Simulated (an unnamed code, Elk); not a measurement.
# TiI2 (model structure): what the settings do to the optical spectrum

Aim: to see which settings the spectrum of TiI2 (model structure) depends on. The cell was made here by substitution or stacking, whether or not such a phase is known. The cell is first relaxed with the unnamed code.

Program: Elk 11.2.3 (patched build). Level of theory: DFT, PBE, all-electron APW+lo, Dirac cores, scalar-relativistic bands, independent-particle optical response without local fields. Results are calculated unless marked as measured.

Most raw output is cut from this account.

### 1. The starting structure

The cell holds 3 atoms: 2 I and 1 Ti. Cell: a = 3.939 Å, b = 3.939 Å, c = 30.847 Å, α = 90.0°, β = 90.0°, γ = 120.0°. All Br replaced by I in a single layer of TiBr2. Vacuum lies along c. The height across the vacuum is the one that the program set for its solve, not the one typed.

### 2. Relaxation

Spectra hang on bond lengths, so the cell is first brought to its minimum.

This step: DFT, PBE, plane-wave PAW, default files, scalar-relativistic, relaxation (unnamed code).

input.yaml reads:

```yaml
crystal:
  lattice:
    - [3.9392795002, 0.0, 0.0]
    - [-1.9696397501, 3.4115161198, 0.0]
    - [0.0, 0.0, 19.246]
  atoms:
    - { symbol: I, position: [0.0, 0.0, 0.59153936] }
    - { symbol: I, position: [0.6666666667, 0.3333333333, 0.40846064] }
    - { symbol: Ti, position: [0.3333333333, 0.6666666667, 0.5] }
  periodic: [true, true, false]
kpoints:
  mp_grid: { grid: [7, 7, 1] }
scf:
  occupations: { method: fermi_dirac, width: 0.05 }
hamiltonian:
  xc: pbe
output:
  forces: true
  stress: true
relax:
  f_tol: 0.02
  max_steps: 50
  cell: {}
```

Run with:

```
$ dft run input.yaml --threads 4 --pin off --max-ram 8192MiB --backend cpu --events-out ev --progress --plain --runs-dir out
```

The job ended after 9.9 s (4 threads of Arm Neoverse V2, shared host; peak memory 0.81 GiB).

With the open boundary the program solves in a cell lengthened to 30.8 Å along the normal; volumes below are of that cell.

The steps of the relaxation:

```
step  energy less that of the first step (eV)  largest force component (eV/Å)  volume (Å³)
   1                                   0.0000                          0.2176       414.55
   2                                  -0.0186                          0.1532       405.67
   3                                  -0.0278                          0.0303       398.82
   4                                  -0.0289                          0.0001       395.48
  5*                                  -0.0284                          0.0002       395.48
```

Relaxation steps marked * repeat the geometry before them on a plane-wave basis chosen anew for their cell, so energy and pressure can jump there.

The run keeps the 12 symmetry operations that it works with, so distortions that break them were not tested.

```
cell as run  before  after  change
      a (Å)   3.939  3.848  -2.3 %
      b (Å)   3.939  3.848  -2.3 %
```

The relaxed structure:

```xyz
3
Lattice="3.8476 0.0000 0.0000 -1.9238 3.3321 0.0000 0.0000 0.0000 30.8471" Properties=species:S:1:pos:R:3
I     0.0000    0.0000   11.3876
I     1.9238    1.1107    7.8584
Ti    0.0000    2.2214    9.6230
```

The relaxation ends with a largest force component of 2.3e-4 eV/Å.

### 3. Ground state

The self-consistent density comes first; it also tells whether there is a gap, which decides the occupations and the need for a Drude term.

This step: DFT, PBE, all-electron APW+lo, Dirac cores, scalar-relativistic bands, ground state (Elk 11.2.3 (patched build)).

The cell differs from the one that the last finished run ended in (c 30.847 → 19.246 Å).

elk.in reads:

```
tasks
  0
  120

xctype
  20

nempty
  30

lorbcnd
  .true.

rgkmax
  7.0

swidth
  0.0018375

maxscl
  100

epsengy
  1e-05

sppath
  './'

avec
  7.270875711795 0.000000000000 0.000000000000
  -3.635437855898 6.296763074174 0.000000000000
  0.000000000000 0.000000000000 36.369668994548

atoms
  2
  'I.in'
  2
  0.000000000000 0.000000000000 0.591687576800   0.000 0.000 0.000
  0.666666666667 0.333333333333 0.408312423200   0.000 0.000 0.000
  'Ti.in'
  1
  0.333333333333 0.666666666667 0.500000000000   0.000 0.000 0.000

ngridk
  17 17 1
```

Run with:

```
$ OMP_NUM_THREADS=4 elk
```

Read-outs, printed or worked out from the files:

- total energy: -15092 Ha
- Fermi energy: 0.08720 eV
- DOS at the Fermi level: 3.349 states/eV/cell

There are states at the Fermi level within the smearing, so the occupations stay smeared and the carriers get a Drude term.

### 4. Independent particles

With the density converged, the vertical transitions are summed over the zone.

This step: DFT, PBE, all-electron APW+lo, Dirac cores, scalar-relativistic bands, independent-particle optical response without local fields (Elk 11.2.3 (patched build)).

Changes to elk.in since step 3:

```diff
@@ -1,4 +1,10 @@
 tasks
-  0
-  120
+  121
+
+optcomp
+  1 1
+  3 3
+
+intraband
+  .true.
 
@@ -17,9 +23,7 @@
 swidth
-  0.0018375
+  0.0073499
 
-maxscl
-  100
-
-epsengy
-  1e-05
+wplot
+  400 100 0
+  0.0 0.55124
```

Run with:

```
$ OMP_NUM_THREADS=4 elk
```

Numbers from this step:

- strongest absorbance peak: 9.204 eV
- peak absorbance: 15.46 %

The absorbance of the free sheet, E ∥ x by photon energy; read off at these points:

```
photon energy (eV)  absorbance of the free sheet, E ∥ x (%)
              0.50                                     6.22
              1.00                                     2.27
              1.50                                     1.55
              2.00                                     1.16
              2.50                                     1.19
              3.00                                     1.32
              3.50                                     3.08
              4.00                                     5.98
              4.50                                     10.2
              4.76                                     11.6
              5.00                                     10.6
              5.50                                     9.35
              6.00                                     8.45
              6.50                                     10.0
              7.00                                     13.6
              7.50                                     14.1
              8.00                                     14.9
              8.50                                     13.2
              9.00                                     14.4
              9.19                                     15.5
              9.50                                     13.7
             10.00                                     12.2
             10.50                                     11.3
             11.00                                     9.02
             11.50                                     8.42
             12.00                                     6.63
             12.50                                     6.09
             13.00                                     4.97
             13.50                                     4.69
             14.00                                     3.91
             14.50                                     4.05
```

### 5. Loss at finite momentum

The inverse dielectric function at finite momentum is what electrons and inelastic X-rays measure.

This step: DFT, PBE, all-electron APW+lo, Dirac cores, scalar-relativistic bands, RPA, finite momentum transfer (Elk 11.2.3 (patched build)).

Changes to elk.in since step 4:

```diff
@@ -1,10 +1,12 @@
 tasks
-  121
+  320
 
-optcomp
-  1 1
-  3 3
+fxctype
+  1
 
-intraband
-  .true.
+gmaxrf
+  2.2
+
+vecql
+  0.235294117647 0.000000000000 0.000000000000
 
@@ -27,3 +29,3 @@
   400 100 0
-  0.0 0.55124
+  0.0 1.10248
```

Run with:

```
$ OMP_NUM_THREADS=4 elk
```

The run was cut off at its time limit.

### 6. What came out

```json
{
  "strongest absorbance peak": "9.20 eV",
  "peak absorbance": "15.5 %"
}
```

In words: In the base run the highest peak of the absorbance, the carriers’ rise at the lowest energies apart, is 15.5 % of normally incident light, at 9.20 eV (E ∥ x, up to 15 eV). The carriers' damping of 0.2 eV is typed, not computed; it shapes the response at the lowest energies. The run has no spin polarisation; magnetic order or correlation, untested here, could change the spectrum. Spin-orbit coupling is left out although heavy atoms are present. The sum runs over mesh points, so small or evenly spaced maxima can still be ripples of the mesh. In the base run the cell is 19.2 Å high, and the in-plane polarisability is (ε − 1) times that height over 4π; a run in another cell uses its own height. Besides steps told in other documents, this task had 1 step that ran out of time; those not told in a step above aren't shown.

[Machine, clock and banner lines and Python warnings are left out of the logs.]

[Logs are printed without paths, hosts, clocks, repeated set-up lines and the standing remarks that a program may print on its own settings, such as how far it seeks lower states.]

[Hosts, paths, dates, database ids (printed as entryN), source tags and the programs' standing remarks are cut or masked in the printed files.]
